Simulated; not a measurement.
An input for the program (SiO2 (Ima2)):

```yaml
crystal:
  lattice:
    - [-5.1085, 3.97895, 2.47825]
    - [5.1085, -3.97895, 2.47825]
    - [5.1085, 3.97895, -2.47825]
  atoms:
    - { symbol: Si, position: [0.8566, 0.60183, 0.45843] }
    - { symbol: Si, position: [0.1434, 0.39817, 0.54157] }
    - { symbol: Si, position: [0.8566, 0.89817, 0.75477] }
    - { symbol: Si, position: [0.1434, 0.10183, 0.24523] }
    - { symbol: O, position: [0.87536, 0.7641, 0.26992] }
    - { symbol: O, position: [0.49418, 0.60544, 0.73008] }
    - { symbol: O, position: [0.87536, 0.10544, 0.61126] }
    - { symbol: O, position: [0.49418, 0.2641, 0.38874] }
    - { symbol: O, position: [0.9661, 0.79157, 0.67453] }
    - { symbol: O, position: [0.11704, 0.29157, 0.32547] }
    - { symbol: O, position: [0.09431, 0.59431, 0.5] }
    - { symbol: O, position: [0.09431, 0.09431, 0.0] }
kpoints:
  mp_grid: { grid: [2, 2, 2] }
hamiltonian:
  xc: lda
  pseudopotentials: { kind: all_electron }
scf:
  occupations: { method: fixed }
gw:
  n_empty_bands: 840
  ecut_chi: 150.0
  qp_bands: [v6, c3]
  qp_kpoints: [[0, 0, 0]]
  screening: { model: contour_deformation }
```

```sh
dft run input.yaml --threads 2 --pin off --max-ram 73728MiB --backend cuda --events-out ev --progress --plain --runs-dir out --devices 1 --max-vram 13GiB
```

Q: Estimate wall time and host memory on 1 × NVIDIA H100 80GB HBM3 (shared by 6 runs) with 2 threads of AMD EPYC 7R13 (Zen 3), shared host.

It took 51 s; on shared hardware allow 26 s to 1.7 min. Peak host memory was 7.9 GiB. The sizes that set the cost: 62067 plane waves a state, 5 irreducible k points, 900 bands summed, 817 plane waves in the screening and 11 SCF cycles.

The screening grows as filled bands × empty bands × pairs of k points, times the square of the screening basis for the matrix.

[Paths, hosts, dates, memory and timing lines, banners, echoed tables and standing remarks are left out of the program output.]

[Logs are printed without paths, hosts, clocks, repeated set-up lines and the standing remarks that a program may print on its own settings, such as how far it seeks lower states.]

[Runs of the session that timed out or met a known fault of the program may be left out.]

[Cells called generated may have been cut or substituted from an entry of the Crystallography Open Database or the Materials Project.]

[Hosts, paths, dates, database ids (printed as entryN), source tags and the programs' standing remarks are cut or masked in the printed files.]
